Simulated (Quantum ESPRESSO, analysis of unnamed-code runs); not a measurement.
## Vibrations at H_P in BP (F-43m) from displaced atoms (Quantum ESPRESSO)

The cell holds 54 atoms: 27 B, 26 P and 1 H. Cell: a = 9.646 Å, b = 9.646 Å, c = 9.646 Å, α = 60.0°, β = 60.0°, γ = 60.0°. It derives from BP. Nearest the centre at fractional (0.250, 0.583, 0.583): H10 at 0.87 Å, B17 at 2.05 Å, B35 at 2.26 Å, B33 at 2.27 Å, B29 at 2.27 Å, P16 at 3.20 Å, P12 at 3.20 Å, P52 at 3.20 Å.

| Item | Value |
| --- | --- |
| method | Quantum ESPRESSO plane-wave DFT, PBE, PseudoDojo 0.4.1 SR PBE standard potentials; relaxation of all atoms of a defect supercell at fixed charge in a uniform background (and 2 further levels or steps) |
| program | Quantum ESPRESSO 7.5 and analysis of the unnamed code runs 0.2.0 |
| settings of one run | cutoff 1034.03 eV, 114 bands, potential files H: H.upf, P: P.upf, B: B.upf, valence H: 1.0, P: 5.0, B: 3.0 e, potential kinds H: nc, P: nc, B: nc |
| cost | 31 runs, 34 min in all on 4 MPI ranks of Arm Neoverse V1, shared host (the runs of this entry) |
| notes | Limits: harmonic modes at zero temperature, one cell at the zone centre, and PBE’s own bond lengths, which move frequencies by a few per cent; hydrogen in a bridge or a short hydrogen bond is strongly anharmonic, and modes on the outer displaced atoms depend on the cut. |
| atoms displaced | 5 |
| highest modes | 2700, 940 (2 modes), 719, 718 cm⁻¹ |
| highest mode lies on | H10, share 0.92 |

The highest mode lies at 2700 cm⁻¹, with a share of 0.92 on H10. In the relaxed cell the nearest neighbours of H10 are B17 at 1.17 Å, P46 at 2.54 Å and P48 at 2.55 Å.

[Hosts, paths, dates, database ids (printed as entryN), source tags and the programs' standing remarks are cut or masked in the printed files.]
